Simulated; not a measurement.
# Formation energy and levels of the self-interstitial Si_i (6-fold void) in SiC (P6_3mc), part 2 of 2

Charge states of Si_i (6-fold void) in SiC (P6_3mc), set against the band edges. Model: a cell of 108 host atoms with 1 Si put in.

Place-levels on r2SCAN runs: charge-transition levels and formation energies with image-charge correction and potential alignment at the atomic sites; PAW set soft_1.

So far. Step 3 (place-levels, r2SCAN): Under r2SCAN the gap is 2.37 eV, (+4/+3) -0.19 (outside the gap) (with band filling), (+3/+2) 0.46, (+2/+1) 2.00, (+1/0) 2.32 eV.

## Step 4: The same at the relaxations' own k-points

The relaxations' own energies give the levels at their sampling, for comparison.

levels.relax_mesh.yaml reads:

```yaml
host:
  run: host.relax.run
states: [q0.relax.run, qp1_M1.relax.run, qp2.relax.run, qp3_M1.relax.run, qp4.relax.run, q0_M2.relax.run]
chemical_potentials:
  Si:
    energy: -639.06578
    dataset: <sha256 of the dataset>
```

Command:

```sh
dft place-levels levels.relax_mesh.yaml -- --threads 4 --pin off --max-ram 15073MiB
```

Numbers of over 12 decimals in the logs are rounded to 6 here.

The program printed:

```text
[...]
(+3/+2) 0.511 eV above the valence edge, 1.867 eV under the conduction edge
(+2/+1) 2.081 eV above the valence edge, 0.297 eV under the conduction edge
(+1/0) 2.359 eV above the valence edge, 0.019 eV under the conduction edge
formation energy of charge +4: +5.693 eV with the Fermi level at the valence edge
formation energy of charge +3: +5.484 eV with the Fermi level at the valence edge
formation energy of charge +2: +5.995 eV with the Fermi level at the valence edge
formation energy of charge +1: +8.076 eV with the Fermi level at the valence edge
formation energy of charge 0: +10.435 eV with the Fermi level at the valence edge
  edges by r2scan, gap 2.378 eV; the host is sampled to repeats of 16.00 Å
[... the lines on each state left out ...]
```

Elapsed: 0.22 s, on 4 threads of Arm Neoverse V2, shared host.

Levels between neighbouring charges, in eV above the valence top:

```csv
,gap (eV),(+4/+3),(+3/+2),(+2/+1),(+1/0)
"one point at (¼, ¼, ¼)",2.38,-0.21,0.51,2.08,2.36
a 2×2×2 shifted mesh,2.37,-0.19,0.46,2.00,2.32
```

Going from one point at (¼, ¼, ¼) to a 2×2×2 shifted mesh moves the levels that carry no band-filling term by up to 0.08 eV and formation energies against the elements by up to 0.17 eV; band-filling terms, which differ between samplings, are in these energies.

## Step 5: Levels against the band edges, PBEsol

PBEsol on the same structure is run to see how far the result rests on the functional, though not on the errors that semilocal functionals share.

qp1_M1.pbesol/input.yaml reads:

```yaml
crystal:
  checkpoint: "../qp1_M1.relax.run"
  host: checkpoint
total_charge: 1
basis:
  ecutwfc: 420
  xc_grid: 2
hamiltonian:
  xc: pbesol
  pseudopotentials: { kind: paw, paw: { folder: soft_1 }, xc_functional: pbe }
kpoints:
  mp_grid: { grid: [2, 2, 2], shift: [0.5, 0.5, 0.5] }
magnetization:
  spin_polarized: true
  initial_magnetization: 1
  spin_locking: { lock_magnetization: hard }
scf:
  occupations: { method: fermi_dirac, width: 0.01 }
  max_iter: 80
output:
  forces: true
  eigenvalues: true
  charged_corrections:
    epsilon: [7.09, 7.09, 7.35]
    static_epsilon: [10.43, 10.43, 10.95]
    defect_position: [0.111111, 0.222222, 0.437048]
  eigenstates: { localisation: true }
  populations: true
  efg: {}
checkpoint:
  write: "../qp1_M1.pbesol.run"
  compress: false
  write_wavefunctions: false
  write_every: 100000
```

The job ended after 4.6 min (4 threads; peak memory 6.9 GiB).

levels.pbesol.yaml reads:

```yaml
host:
  run: host.pbesol.run
  levels_from: { run: edges.pbesol.run }
states: [q0.pbesol.run, qp1_M1.pbesol.run, qp2.pbesol.run, qp3_M1.pbesol.run, qp4.pbesol.run, q0_M2.pbesol.run]
geometry_from:
  q0.pbesol.run: q0.relax.run
  qp1_M1.pbesol.run: qp1_M1.relax.run
  qp2.pbesol.run: qp2.relax.run
  qp3_M1.pbesol.run: qp3_M1.relax.run
  qp4.pbesol.run: qp4.relax.run
  q0_M2.pbesol.run: q0_M2.relax.run
  host.pbesol.run: host.relax.run
chemical_potentials:
  Si:
    energy: -621.49341
    dataset: <sha256 of the dataset>
```

Command:

```sh
dft place-levels levels.pbesol.yaml -- --threads 4 --pin off --max-ram 15073MiB
```

The program printed:

```text
(+4/+3) 0.000 eV above the valence edge (-0.432 eV without the band-filling correction), 1.899 eV under the conduction edge
(+3/+2) 0.217 eV above the valence edge, 1.681 eV under the conduction edge
(+2/+1) 1.565 eV above the valence edge, 0.333 eV under the conduction edge
(+1/0) 1.869 eV above the valence edge, 0.030 eV under the conduction edge
formation energy of charge +4: +5.141 eV with the Fermi level at the valence edge
formation energy of charge +3: +5.141 eV with the Fermi level at the valence edge
formation energy of charge +2: +5.359 eV with the Fermi level at the valence edge
formation energy of charge +1: +6.924 eV with the Fermi level at the valence edge
formation energy of charge 0: +8.793 eV with the Fermi level at the valence edge
  edges by pbesol of host.levels_from (edges.pbesol.run), its mesh sampled to repeats of 30.22 Å (the valence edge +0.076 eV and the conduction edge -0.222 eV from those of the host's own run), gap 1.899 eV; the host is sampled to repeats of 18.47 Å
[... the lines on each state left out ...]
```

Elapsed: 0.46 s, on 4 threads.

Under PBEsol the gap is 1.90 eV, (+4/+3) 0.00 (with band filling), (+3/+2) 0.22, (+2/+1) 1.57, (+1/0) 1.87 eV.

## Step 6: Side by side

Levels between neighbouring charges, in eV above each run's own valence top:

```csv
,gap (eV),(+4/+3),(+3/+2),(+2/+1),(+1/0),CPU time a state at this stage (restarts are quicker than cold starts)
"r2SCAN, 2×2×2 shifted mesh",2.37,-0.19,0.46,2.00,2.32,22 min
"PBEsol on r2SCAN structures, 2×2×2 shifted mesh",1.90,0.00,0.22,1.57,1.87,14 min
```

## Step 7: What came out

```
gap of the host                                                          : 2.37 eV (r2SCAN)
level (plus 4/plus 3)                                                    : 0.19 eV below the valence top (-0.40 eV above the valence top without the band-filling term)
level (plus 3/plus 2)                                                    : 0.46 eV above the valence top
level (plus 2/plus 1)                                                    : 2.00 eV above the valence top
level (plus 1/0)                                                         : 2.32 eV above the valence top
lowest of the charges placed, just above the valence top (0.02 eV)       : +3
lowest of the charges placed, just below the conduction bottom (0.02 eV) : 0
lowest formation energy at mid-gap of the charges run, C-rich            : 9.03 eV
lowest formation energy at mid-gap of the charges run, Si-rich           : 8.31 eV
```

Of the charges placed (0, +1, +2, +3 and +4), the lowest changes at 0.46 eV (+3/+2), 2.00 eV (+2/+1) and 2.32 eV (+1/0) above the valence top, in a gap of 2.37 eV. (+3/+2), (+2/+1) and (+1/0) lie nearer to a band edge than the share of the finite-size correction in them (0.97, 0.59 and 0.37 eV), and that correction holds for a localised charge alone. (+1/0) lies 0.05 eV from a band edge, less than the doubt on such levels. Charges below 0 were not placed, so these runs say nothing of levels that involve them. States placed: +4 at 0 μB; +3 at 1 μB; +2 at 0 μB; +1 at 1 μB; 0 at 0 μB and 2 μB. Other spin states or structures, where not listed, weren't placed. The program finds carriers beyond a band edge of the host and adds a band-filling term at charge +4 (-0.21 eV); steps to such a charge show no bound level, and a defect level inside a band would be read the same way. Corrections reach 3.2 eV, so the cell is small for these charges and their levels are rough. Going from one point at (¼, ¼, ¼) to a 2×2×2 shifted mesh moves the levels that carry no band-filling term by up to 0.08 eV and formation energies against the elements by up to 0.17 eV; band-filling terms, which differ between samplings, are in these energies. The program doubts the alignment of potentials for at least one state, a sign that the cell is small. What this leaves open: r2SCAN makes the gap too small and tends to spread out bound carriers; force components of up to 0.47 eV/Å remain in a run at the final settings.

Comparison with the measured values:

| quantity | measured | PBEsol | r2SCAN |
| --- | --- | --- | --- |
| band gap (least gap of the host) (eV) | 3.03 | 1.90 (-1.13 eV) | 2.37 (-0.66 eV) |

Measured values from arxiv:1806.04908 (2018).

Verdict: For the band gap, of the levels listed nearest comes r2SCAN (-0.66 eV, a clear miss) and farthest PBEsol (-1.13 eV, a clear miss). Local and semilocal functionals usually give gaps below the measured ones. Zero-point and thermal motion shift the measured gap.

[Logs are printed without paths, hosts, clocks, repeated set-up lines and the standing remarks that a program may print on its own settings, such as how far it seeks lower states.]

[Hosts, paths, dates, database ids (printed as entryN), source tags and the programs' standing remarks are cut or masked in the printed files.]

[Where a table of states has a column of steps, it counts the stored structures, which are thinned; the runs took as many ionic steps or more.]

[A defect's name tells the site on which it was built; relaxed atoms can leave that site.]

[For some hosts the program warned that the k-mesh of the response run may be too coarse for force constants and the static dielectric constant; such warnings are not shown here.]
